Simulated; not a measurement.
# The self-interstitial Zn_i (6-fold void) in ZnO (P6_3mc) at charge −1

How does the lattice of ZnO (P6_3mc) respond to Zn_i (6-fold void) at charge −1, and which states lie at the filling edge? The model is a cell of 72 host atoms with 1 Zn put in.

Calculated with an electronic-structure code; plane-wave PAW DFT, r2SCAN; relaxation and single points of a defect supercell at fixed charge in a uniform background.

## 1. Starting point

The cell holds 73 atoms: 37 Zn and 36 O. Its edges and angles: a = 9.705 Å, b = 9.705 Å, c = 10.424 Å, α = 90.0°, β = 90.0°, γ = 120.0°. It derives from ZnO (space group P6_3mc). Nearest the centre at fractional (0.667, 0.667, 0.095): Zn73 at 0.00 Å, O68 at 2.11 Å, O60 at 2.11 Å, Zn66 at 2.11 Å, O36 at 2.11 Å, Zn58 at 2.11 Å, Zn34 at 2.11 Å, Zn65 at 2.47 Å. The cell carries charge −1.

Screening for the image-charge correction: ε∞ = (5.30, 5.30, 5.34), ε0 = (10.07, 10.07, 10.93), from a response run on this crystal (DFPT, PBEsol) at that run's own cell.

The cell's shortest repeat is 9.7 Å.

The run is spin-polarised, with the moment locked to 1 μB.

## 2. Relaxation, r2SCAN

Each atom starts 0.05 Å or so off its site in a random direction: a symmetric start keeps its symmetry, and would miss off-centre moves and Jahn–Teller distortions. Forces are taken at one point at (¼, ¼, ¼). The cell holds 1 electron more than the neutral one, with a uniform background that keeps it neutral on the whole. The electron count is odd, so at least one spin is unpaired; this run locks the moment at 1 μB.

qm1_M1.relax/input.yaml reads:

```yaml
crystal:
  lattice:
    - [9.70468648, 0.0, 0.0]
    - [-4.85234324, 8.40450503, 0.0]
    - [0.0, 0.0, 10.424417]
  atoms:
    - { symbol: Zn, position: [0.22222222, 0.11111111, 0.25020876] }
    - { symbol: Zn, position: [0.11111111, 0.22222222, 0.00020876] }
    - { symbol: O, position: [0.22222222, 0.11111111, 0.43994624] }
    - { symbol: O, position: [0.11111111, 0.22222222, 0.18994624] }
    - { symbol: Zn, position: [0.22222222, 0.11111111, 0.75020876] }
    - { symbol: Zn, position: [0.11111111, 0.22222222, 0.50020876] }
    - { symbol: O, position: [0.22222222, 0.11111111, 0.93994624] }
    - { symbol: O, position: [0.11111111, 0.22222222, 0.68994624] }
    - { symbol: Zn, position: [0.22222222, 0.44444444, 0.25020876] }
    - { symbol: Zn, position: [0.11111111, 0.55555556, 0.00020876] }
    - { symbol: O, position: [0.22222222, 0.44444444, 0.43994624] }
    - { symbol: O, position: [0.11111111, 0.55555556, 0.18994624] }
    - { symbol: Zn, position: [0.22222222, 0.44444444, 0.75020876] }
    - { symbol: Zn, position: [0.11111111, 0.55555556, 0.50020876] }
    - { symbol: O, position: [0.22222222, 0.44444444, 0.93994624] }
    - { symbol: O, position: [0.11111111, 0.55555556, 0.68994624] }
    - { symbol: Zn, position: [0.22222222, 0.77777778, 0.25020876] }
    - { symbol: Zn, position: [0.11111111, 0.88888889, 0.00020876] }
    - { symbol: O, position: [0.22222222, 0.77777778, 0.43994624] }
    - { symbol: O, position: [0.11111111, 0.88888889, 0.18994624] }
    - { symbol: Zn, position: [0.22222222, 0.77777778, 0.75020876] }
    - { symbol: Zn, position: [0.11111111, 0.88888889, 0.50020876] }
    - { symbol: O, position: [0.22222222, 0.77777778, 0.93994624] }
    - { symbol: O, position: [0.11111111, 0.88888889, 0.68994624] }
    - { symbol: Zn, position: [0.55555556, 0.11111111, 0.25020876] }
    - { symbol: Zn, position: [0.44444444, 0.22222222, 0.00020876] }
    - { symbol: O, position: [0.55555556, 0.11111111, 0.43994624] }
    - { symbol: O, position: [0.44444444, 0.22222222, 0.18994624] }
    - { symbol: Zn, position: [0.55555556, 0.11111111, 0.75020876] }
    - { symbol: Zn, position: [0.44444444, 0.22222222, 0.50020876] }
    - { symbol: O, position: [0.55555556, 0.11111111, 0.93994624] }
    - { symbol: O, position: [0.44444444, 0.22222222, 0.68994624] }
    - { symbol: Zn, position: [0.55555556, 0.44444444, 0.25020876] }
    - { symbol: Zn, position: [0.44444444, 0.55555556, 0.00020876] }
    - { symbol: O, position: [0.55555556, 0.44444444, 0.43994624] }
    - { symbol: O, position: [0.44444444, 0.55555556, 0.18994624] }
    - { symbol: Zn, position: [0.55555556, 0.44444444, 0.75020876] }
    - { symbol: Zn, position: [0.44444444, 0.55555556, 0.50020876] }
    - { symbol: O, position: [0.55555556, 0.44444444, 0.93994624] }
    - { symbol: O, position: [0.44444444, 0.55555556, 0.68994624] }
    - { symbol: Zn, position: [0.55555556, 0.77777778, 0.25020876] }
    - { symbol: Zn, position: [0.44444444, 0.88888889, 0.00020876] }
    - { symbol: O, position: [0.55555556, 0.77777778, 0.43994624] }
    - { symbol: O, position: [0.44444444, 0.88888889, 0.18994624] }
    - { symbol: Zn, position: [0.55555556, 0.77777778, 0.75020876] }
    - { symbol: Zn, position: [0.44444444, 0.88888889, 0.50020876] }
    - { symbol: O, position: [0.55555556, 0.77777778, 0.93994624] }
    - { symbol: O, position: [0.44444444, 0.88888889, 0.68994624] }
    - { symbol: Zn, position: [0.88888889, 0.11111111, 0.25020876] }
    - { symbol: Zn, position: [0.77777778, 0.22222222, 0.00020876] }
    - { symbol: O, position: [0.88888889, 0.11111111, 0.43994624] }
    - { symbol: O, position: [0.77777778, 0.22222222, 0.18994624] }
    - { symbol: Zn, position: [0.88888889, 0.11111111, 0.75020876] }
    - { symbol: Zn, position: [0.77777778, 0.22222222, 0.50020876] }
    - { symbol: O, position: [0.88888889, 0.11111111, 0.93994624] }
    - { symbol: O, position: [0.77777778, 0.22222222, 0.68994624] }
    - { symbol: Zn, position: [0.88888889, 0.44444444, 0.25020876] }
    - { symbol: Zn, position: [0.77777778, 0.55555556, 0.00020876] }
    - { symbol: O, position: [0.88888889, 0.44444444, 0.43994624] }
    - { symbol: O, position: [0.77777778, 0.55555556, 0.18994624] }
    - { symbol: Zn, position: [0.88888889, 0.44444444, 0.75020876] }
    - { symbol: Zn, position: [0.77777778, 0.55555556, 0.50020876] }
    - { symbol: O, position: [0.88888889, 0.44444444, 0.93994624] }
    - { symbol: O, position: [0.77777778, 0.55555556, 0.68994624] }
    - { symbol: Zn, position: [0.88888889, 0.77777778, 0.25020876] }
    - { symbol: Zn, position: [0.77777778, 0.88888889, 0.00020876] }
    - { symbol: O, position: [0.88888889, 0.77777778, 0.43994624] }
    - { symbol: O, position: [0.77777778, 0.88888889, 0.18994624] }
    - { symbol: Zn, position: [0.88888889, 0.77777778, 0.75020876] }
    - { symbol: Zn, position: [0.77777778, 0.88888889, 0.50020876] }
    - { symbol: O, position: [0.88888889, 0.77777778, 0.93994624] }
    - { symbol: O, position: [0.77777778, 0.88888889, 0.68994624] }
    - { symbol: Zn, position: [0.666667, 0.666667, 0.095078] }
  host:
    repeats: [3, 3, 2]
    atoms:
      - { symbol: Zn, position: [0.66666667, 0.33333333, 0.50041752] }
      - { symbol: Zn, position: [0.33333333, 0.66666667, 0.00041752] }
      - { symbol: O, position: [0.66666667, 0.33333333, 0.87989248] }
      - { symbol: O, position: [0.33333333, 0.66666667, 0.37989248] }
total_charge: -1
basis:
  ecutwfc: 500
  xc_grid: 2
hamiltonian:
  xc: r2scan
  pseudopotentials: { kind: paw, paw: { folder: soft_1 } }
kpoints:
  mp_grid: { grid: [1, 1, 1], shift: [0.25, 0.25, 0.25] }
magnetization:
  spin_polarized: true
  initial_magnetization: 1
  spin_locking: { lock_magnetization: hard }
scf:
  occupations: { method: fixed }
  max_iter: 60
output:
  forces: true
  charged_corrections:
    epsilon: [5.3, 5.3, 5.34]
    static_epsilon: [10.07, 10.07, 10.93]
    defect_position: [0.666667, 0.666667, 0.095078]
relax:
  f_tol: 0.02
  max_steps: 80
  random_displacement: { amplitude: 0.05, seed: 2135 }
checkpoint:
  write: "../qm1_M1.relax.run"
  compress: false
  write_wavefunctions: true
  write_every: 100000
```

The run is started by

```sh
> dft run input.yaml --threads 4 --pin off --max-ram 15073MiB --backend cpu --events-out ev --progress --plain --runs-dir out
```

Numbers of over 12 decimals in the logs are rounded to 6 here.

Output:

```text
[... repeated set-up lines and file paths are left out, and long positions are rounded to six places ...]
Warning: This run holds its total moment fixed (magnetization.spin_locking.lock_magnetization: hard) and mixes its density by anderson or broyden (scf.mixing.algorithm, typed or taken by auto). [...]
Engine: dft, aarch64-unknown-linux-gnu
Pseudopotentials: kind: paw
Pseudopotential: Zn, paw, valence charge 12, recommended cutoff 500 eV (meta_gga), soft_1/Zn.paw
Pseudopotential: O, paw, valence charge 6, recommended cutoff 500 eV (meta_gga), soft_1/O.paw
Functional definition: r2SCAN
  parameter k0 = 0.174
  parameter k1 = 0.065
  parameter a1 = 4.9479
  exchange = r2scan_x(k0 = k0, k1 = k1, a1 = a1)
  correlation = r2scan_c
Crystal: 73 atoms, lattice volume = 850.248 Å³
Basis set: ecut = 500 eV, 21561 PW (Γ), exchange–correlation on 144×144×160 points (8 copies of the dense FFT grid, shifted against one another)
Bands: 404, of which v1, the nominal top of the filled ones, is band 331 counted from 1 (330 counted from 0)
Symmetry: 1 space group operations
k-points: 1
Non-local potential: Zn, projectors of the file, l = 0: 2, l = 1: 2, l = 2: 3, l = 3: 1
Non-local potential: O, projectors of the file, l = 0: 2, l = 1: 2, l = 2: 1
PAW form: soft (Blöchl's): semilocal exchange-correlation on the pseudo side does not see the compensation charge
PAW frozen core: Zn, regenerated for the run's functional (the file was generated under x = pbe(κ = 0.804, μ = 0.219515), c = pbe(β = 0.066725))
PAW frozen core: O, regenerated for the run's functional (the file was generated under x = pbe(κ = 0.804, μ = 0.219515), c = pbe(β = 0.066725))
PAW one-centre angular grid: Zn, 590 points (default); XC on 160 Gauss nodes
PAW one-centre angular grid: O, 302 points (default); XC on 160 Gauss nodes
Initial density: superposition of atomic densities (chi_scale 0.1, normalization cell, long waves kept (reshape's long-wave potential 0.36 eV rms))
Starting moments: Σ|m| = 1 μB on 73 of 73 sites
Initial wavefunctions: pseudopotential atomic-orbital guess
Functional: x = r2scan, c = r2scan; τ floored in thin density (d = 2e-4 eV/Å³)
SCF iter   1: F=—  HF=-143541.145678 eV  |F-HF|=—  |Δ(HF+E_count)|=         —  Δρ=5.94e-2 (↑5.71e-2 ↓5.94e-2)  dr2=6.44e1  dr2_τ=3.90e-1  dr2_m=1.55e-2  M=1.000 μB ∫|m|=1.001 μB  β_m=1.20  ethr=3.10e-3  ⟨swp⟩=5.0  Hψ=3384  notcnv=0  defer=138
preconditioner: auto → Resta (q_TF=auto, 2.616 Å⁻¹)  ε∞=5.8  [insulator: Δε(μ)=0.581 eV  Ē_g=14.871 eV  n_scr=242 (ndim 8)  ℏωp=32.7 eV  f_vac=0.000  ε∞_Penn≈5.8]
spin=Collinear: Resta preconditioning applied to the charge; magnetization (m = ρ↑ − ρ↓) channel mixes plain (no charge-response kernel on spin).
SCF iter   2: F=—  HF=-143528.327040 eV  |F-HF|=—  |Δ(HF+E_count)|=    1.28e1  Δρ=3.08e-2 (↑3.08e-2 ↓3.06e-2)  dr2=2.09e1  dr2_τ=8.36e-2  dr2_m=4.15e-4  M=1.000 μB ∫|m|=1.040 μB  β_m=1.20  ethr=3.10e-3  ⟨swp⟩=2.0  Hψ=1484  notcnv=0  defer=136  κ⁻¹=1.0e0(r=1)
SCF iter   3: F=—  HF=-143526.248596 eV  |F-HF|=—  |Δ(HF+E_count)|=    2.08e0  Δρ=8.54e-3 (↑8.44e-3 ↓8.54e-3)  dr2=2.58e0  dr2_τ=1.38e-2  dr2_m=1.17e-3  M=1.000 μB ∫|m|=1.082 μB  β_m=1.20  ethr=3.10e-3  ⟨swp⟩=2.5  Hψ=1249  notcnv=0  defer=142  κ⁻¹=1.8e-2(r=2)
SCF iter   4: F=—  HF=-143525.849912 eV  |F-HF|=—  |Δ(HF+E_count)|=   3.99e-1  Δρ=4.11e-3 (↑3.81e-3 ↓4.11e-3)  dr2=3.71e-1  dr2_τ=5.07e-3  dr2_m=2.04e-3  M=1.000 μB ∫|m|=1.082 μB  β_m=1.20  ethr=3.91e-4  ⟨swp⟩=2.0  Hψ=1371  notcnv=0  defer=143  κ⁻¹=7.5e-3(r=3)
SCF iter   5: F=—  HF=-143526.106008 eV  |F-HF|=—  |Δ(HF+E_count)|=   2.56e-1  Δρ=3.37e-3 (↑3.37e-3 ↓3.20e-3)  dr2=1.64e-1  dr2_τ=1.36e-3  dr2_m=1.67e-4  M=1.000 μB ∫|m|=1.088 μB  β_m=1.20  ethr=5.61e-5  ⟨swp⟩=2.5  Hψ=1266  notcnv=0  defer=143  κ⁻¹=8.1e-4(r=4)
SCF iter   6: F=—  HF=-143526.208025 eV  |F-HF|=—  |Δ(HF+E_count)|=   1.02e-1  Δρ=1.21e-3 (↑8.67e-4 ↓1.21e-3)  dr2=2.33e-2  dr2_τ=2.00e-4  dr2_m=5.56e-4  M=1.000 μB ∫|m|=1.087 μB  β_m=1.20  ethr=2.48e-5  ⟨swp⟩=3.0  Hψ=1269  notcnv=0  defer=143  κ⁻¹=3.0e-4(r=5)
SCF iter   7: F=—  HF=-143526.196289 eV  |F-HF|=—  |Δ(HF+E_count)|=   1.17e-2  Δρ=5.01e-4 (↑5.01e-4 ↓4.66e-4)  dr2=4.75e-3  dr2_τ=4.30e-5  dr2_m=2.94e-5  M=1.000 μB ∫|m|=1.087 μB  β_m=1.20  ethr=3.52e-6  ⟨swp⟩=2.0  Hψ=1371  notcnv=0  defer=143  κ⁻¹=7.9e-5(r=6)
SCF iter   8: F=—  HF=-143526.197473 eV  |F-HF|=—  |Δ(HF+E_count)|=   1.18e-3  Δρ=2.96e-4 (↑2.96e-4 ↓2.91e-4)  dr2=1.04e-3  dr2_τ=1.29e-5  dr2_m=1.87e-6  M=1.000 μB ∫|m|=1.087 μB  β_m=1.20  ethr=7.19e-7  ⟨swp⟩=2.0  Hψ=1369  notcnv=0  defer=143  κ⁻¹=1.0e-5(r=7)
SCF iter   9: F=—  HF=-143526.202572 eV  |F-HF|=—  |Δ(HF+E_count)|=   5.10e-3  Δρ=2.36e-4 (↑2.36e-4 ↓2.34e-4)  dr2=7.43e-4  dr2_τ=3.38e-6  dr2_m=4.32e-7  M=1.000 μB ∫|m|=1.087 μB  β_m=1.20  ethr=1.58e-7  ⟨swp⟩=2.0  Hψ=1337  notcnv=0  defer=143  κ⁻¹=3.3e-6(r=8)
SCF iter  10: F=—  HF=-143526.203272 eV  |F-HF|=—  |Δ(HF+E_count)|=   7.00e-4  Δρ=1.10e-4 (↑1.09e-4 ↓1.10e-4)  dr2=2.07e-4  dr2_τ=1.06e-6  dr2_m=3.41e-8  M=1.000 μB ∫|m|=1.087 μB  β_m=1.20  ethr=1.12e-7  ⟨swp⟩=2.0  Hψ=1261  notcnv=0  defer=143  κ⁻¹=4.9e-7(r=8)
[...]
relax step  14: F+E_penalty+E_count = -143529.94496045 eV  Δ(F+E_penalty+E_count) = -1.236e-7 eV  max|allowed force component| = 1.130e-2 eV/Å  Δτ_max = 0.0000 Å  (4 SCF iters, accepted)
NSCF: frozen V_eff on 1 k-points
the band table was solved once a step of the walk had ended and its energy, with any forces and stress, was formed, with the checks that follow a solve (3081 applications of the Hamiltonian). They found nothing against the state; [...]
iter 1 solved again at ethr=2.91e-12 eV; its pass at ethr=3.10e-3 eV (dr2=1.92e-8 eV) is discarded
SCF iter   1: F=—  HF=-143529.944960 eV  |F-HF|=—  |Δ(HF+E_count)|=         —  Δρ=7.19e-7 (↑7.19e-7 ↓6.28e-7)  dr2=1.95e-8  dr2_τ=8.47e-11  dr2_m=1.98e-10  M=1.000 μB ∫|m|=1.079 μB  β_m=1.20  ethr=2.91e-12  ⟨swp⟩=2.0  Hψ=2788  notcnv=0
SCF iter   2: F=-143529.944960 eV  HF=-143529.944960 eV  |F-HF|=2.33e-9  |Δ(HF+E_count)|=  8.15e-10  Δρ=4.93e-7 (↑4.77e-7 ↓4.93e-7)  dr2=1.24e-8  dr2_τ=3.75e-11  dr2_m=1.07e-11  M=1.000 μB ∫|m|=1.079 μB  ethr=2.91e-12  ⟨swp⟩=2.0  Hψ=1477  notcnv=0
SCF 15 converged in 2 iterations: F = -143529.944960 eV  dr2 = 1.24e-8
NSCF: frozen V_eff on 1 k-points
the band table was solved once a step of the walk had ended and its energy, with any forces and stress, was formed, with the checks that follow a solve (2256 applications of the Hamiltonian). They found nothing against the state; [...]
SCF converged after 2 iterations
Stability not checked: this state was not tested for a lower state beside it, because the mixer in use, unlike msr1, does not test its closes by its own steps (another_mixer; see scf.mixing.algorithm and scf.lower_state_search)
Magnetization: 1.0000 μB (331.0000 up, 330.0000 down)
Absolute magnetization: 1.0943 μB (∫|ρ↑−ρ↓|, with the PAW one-centre terms)
Spin contamination: 0.0009 ħ² per cell (⟨S²⟩ above its minimum at these occupations)
Per-site moments (μB) at R_I (Å): [(0.00277838, 0.809187), (0.00257344, 0.810346), (0.00921714, 0.805338), [... 70 left out ...]
Free energy (F): -143529.944960 eV
Harris-Foulkes:  -143529.944960 eV  (|F-HF|=2.33e-9)
Internal energy: -143529.944960 eV  (E = F + TS)
E sigma→0 (E₀):  -143529.944960 eV
Fermi energy:    9.863538 (↑ 9.863538, ↓ 8.889656) eV
--- Per-component energies (eV) ---
  E_band       = 1032.462768
  E_kinetic    = 11524.261025
  E_local      = -81583.096853  (includes V_loc(G=0)·N_el)
  E_nonlocal   = 32639.387429
  E_hartree    = 30793.353952
  E_xc         = -5132.770476
  E_vxc        = -5562.698789  (∫ρ·V_xc dr)
  E_paw        = -76920.673816  (= ΣΔE_a)
  E_vpaw       = -17899.012832  (= ΣTr[D̂ρ^β])
  E_aug_tail   = 0.011685  (compensation charges beyond the density's cutoff)
  E_vtau       = 326.904294  (kinetic-family band-sum trace: ∫τ·v_τ [+ j·A + Jᵃ·Aᵃ] dr)
  E_ewald      = -54842.511202
  E_core_change = -7.906705  (= ΣΔE_core)
  E_smearing   = -0.000000  (= −TS)
  E_closure    = -0.000000  (closes the sum)
  E_deformation_potential = -14.405299  (in the stress; not in F)
  Σ components = -143529.944960   (vs F -143529.944960, Δ=0.00e0)
--- Forces (eV/Å), atoms counted from 1 ---
  atom   1  Zn    -0.00492863    -0.00037660     0.00067968
  atom   2  Zn    -0.00266098    -0.00233200    -0.00314378
  [... 30 atoms left out ...]
  atom  33  Zn     0.00852253     0.00491782    -0.00088641
  atom  34  Zn     0.00829012     0.00978671    -0.00334608
  [... 1 atom left out ...]
  atom  36  O      0.00479441     0.00039116    -0.00339014
  [... 4 atoms left out ...]
  atom  41  Zn     0.01045675    -0.00064108    -0.00244105
  [... 16 atoms left out ...]
  atom  58  Zn    -0.00150665     0.00383092     0.00420214
  [... 1 atom left out ...]
  atom  60  O     -0.00679950    -0.00148337    -0.00658850
  [... 4 atoms left out ...]
  atom  65  Zn    -0.00406991    -0.00473591    -0.00653947
  atom  66  Zn    -0.00337343    -0.00449472    -0.00021042
  [... 1 atom left out ...]
  atom  68  O     -0.00264493    -0.00459866     0.00479069
  [... 4 atoms left out ...]
  atom  73  Zn     0.00081036    -0.00397375    -0.00719424
  max |Σ_I F_I| component: 1.80e-2 eV/Å
--- Charged-cell corrections in eV (Makov–Payne, q = -1.000 e, ε = [10.070, 10.070, 10.930]) ---
  F (periodic)     = -143529.944960  (uncorrected; the corrections below are reported, never added to it)
  E_corr1          = +0.209311  (monopole, q²α_M/2ε̄L, of the cell on which ε is isotropic)
  F Makov-Payne    = -143529.735649  (F + E_corr1; no measured alignment; for a localised charge, not one spread in a band: unchecked)
  no potential alignment in this run, which stands beside a crystal: run the host's input off dft write-host-input, and read the two finished runs by dft place-levels (neither reads a slab, a wire or a sheet, whose cell leaves a vacuum)
--- Band table (eV) ---
  k-point 0 ↑: bands = ["-11.9713", "-11.8552", "-11.8092", "-11.7421", [... 396 left out ...] "17.9333", "17.9881", "18.0604", "18.1277"]
  k-point 0 ↓: bands = ["-11.9484", "-11.8328", "-11.7868", "-11.7215", [... 396 left out ...] "17.9646", "18.0196", "18.0888", "18.1597"]
--- Relaxed structure (14 steps of the walk, 14 accepted, 0 SCFs on fresh bases) ---
  F+E_penalty+E_count = -143529.94496045 eV   max|allowed force component| = 1.130e-2 eV/Å
  atoms:
    - { symbol: Zn, position: [0.220092, 0.111129, 0.246373] }
    - { symbol: Zn, position: [0.115048, 0.226624, -0.002373] }
    [... 30 atoms left out ...]
    - { symbol: Zn, position: [0.554104, 0.418760, 0.277874] }
    - { symbol: Zn, position: [0.448641, 0.556542, -0.049211] }
    [... 1 atom left out ...]
    - { symbol: O, position: [0.456937, 0.563624, 0.272398] }
    [... 4 atoms left out ...]
    - { symbol: Zn, position: [0.555065, 0.805694, 0.281164] }
    [... 16 atoms left out ...]
    - { symbol: Zn, position: [0.772055, 0.552489, -0.009481] }
    [... 1 atom left out ...]
    - { symbol: O, position: [0.771914, 0.554346, 0.193476] }
    [... 4 atoms left out ...]
    - { symbol: Zn, position: [0.897072, 0.782806, 0.253147] }
    - { symbol: Zn, position: [0.772191, 0.886566, -0.010821] }
    [... 1 atom left out ...]
    - { symbol: O, position: [0.770018, 0.883891, 0.193850] }
    [... 4 atoms left out ...]
    - { symbol: Zn, position: [0.608665, 0.640439, 0.128652] }
```

Run time: 14 min. Hardware: 4 threads of Arm Neoverse V2, shared host; peak memory 5.1 GiB; 56 min of CPU time.

Step by step:

```tsv
step	energy less that of the first step (eV)	largest force component (eV/Å)
1	0.0000	4.0585
2	-2.1455	2.1057
3	-3.4038	0.2093
4	-3.4496	0.2849
5	-3.4722	0.2771
6	-3.5452	0.2065
7	-3.6276	0.3135
8	-3.6381	0.8229
9	-3.7348	0.1413
10	-3.7356	0.1331
11	-3.7368	0.1849
12	-3.7388	0.0898
13	-3.7417	0.0116
14	-3.7417	0.0113
```

The atoms that moved most (Å, from the sites as typed, ahead of the random displacement, the mean shift of all atoms taken out):

```tsv
atom	dx	dy	dz	length
O36	0.083	0.066	0.865	0.871
Zn73	-0.435	-0.222	0.355	0.604
Zn34	0.037	0.006	-0.510	0.511
Zn41	-0.139	0.233	0.328	0.426
Zn33	0.111	-0.218	0.294	0.382
O39	0.105	-0.123	-0.280	0.323
O47	-0.058	0.133	-0.279	0.315
O43	-0.019	0.120	0.265	0.292
```

The largest force component ends at 0.0113 eV/Å, within the tolerance of 0.02 eV/Å. The energy fell by 3.74 eV, counted from the randomly displaced start.

Neighbours of Zn73 at the end:

```tsv
atom	distance (Å)
O36	1.968
O68	2.190
O60	2.233
Zn34	2.291
Zn33	2.488
Zn41	2.491
Zn66	2.559
Zn58	2.583
```

[end of part 1 of 2]

[Logs are printed without paths, hosts, clocks, repeated set-up lines and the standing remarks that a program may print on its own settings, such as how far it seeks lower states.]

[Hosts, paths, dates, database ids (printed as entryN), source tags and the programs' standing remarks are cut or masked in the printed files.]

[A defect's name tells the site on which it was built; relaxed atoms can leave that site.]

[For some hosts the program warned that the k-mesh of the response run may be too coarse for force constants and the static dielectric constant; such warnings are not shown here.]
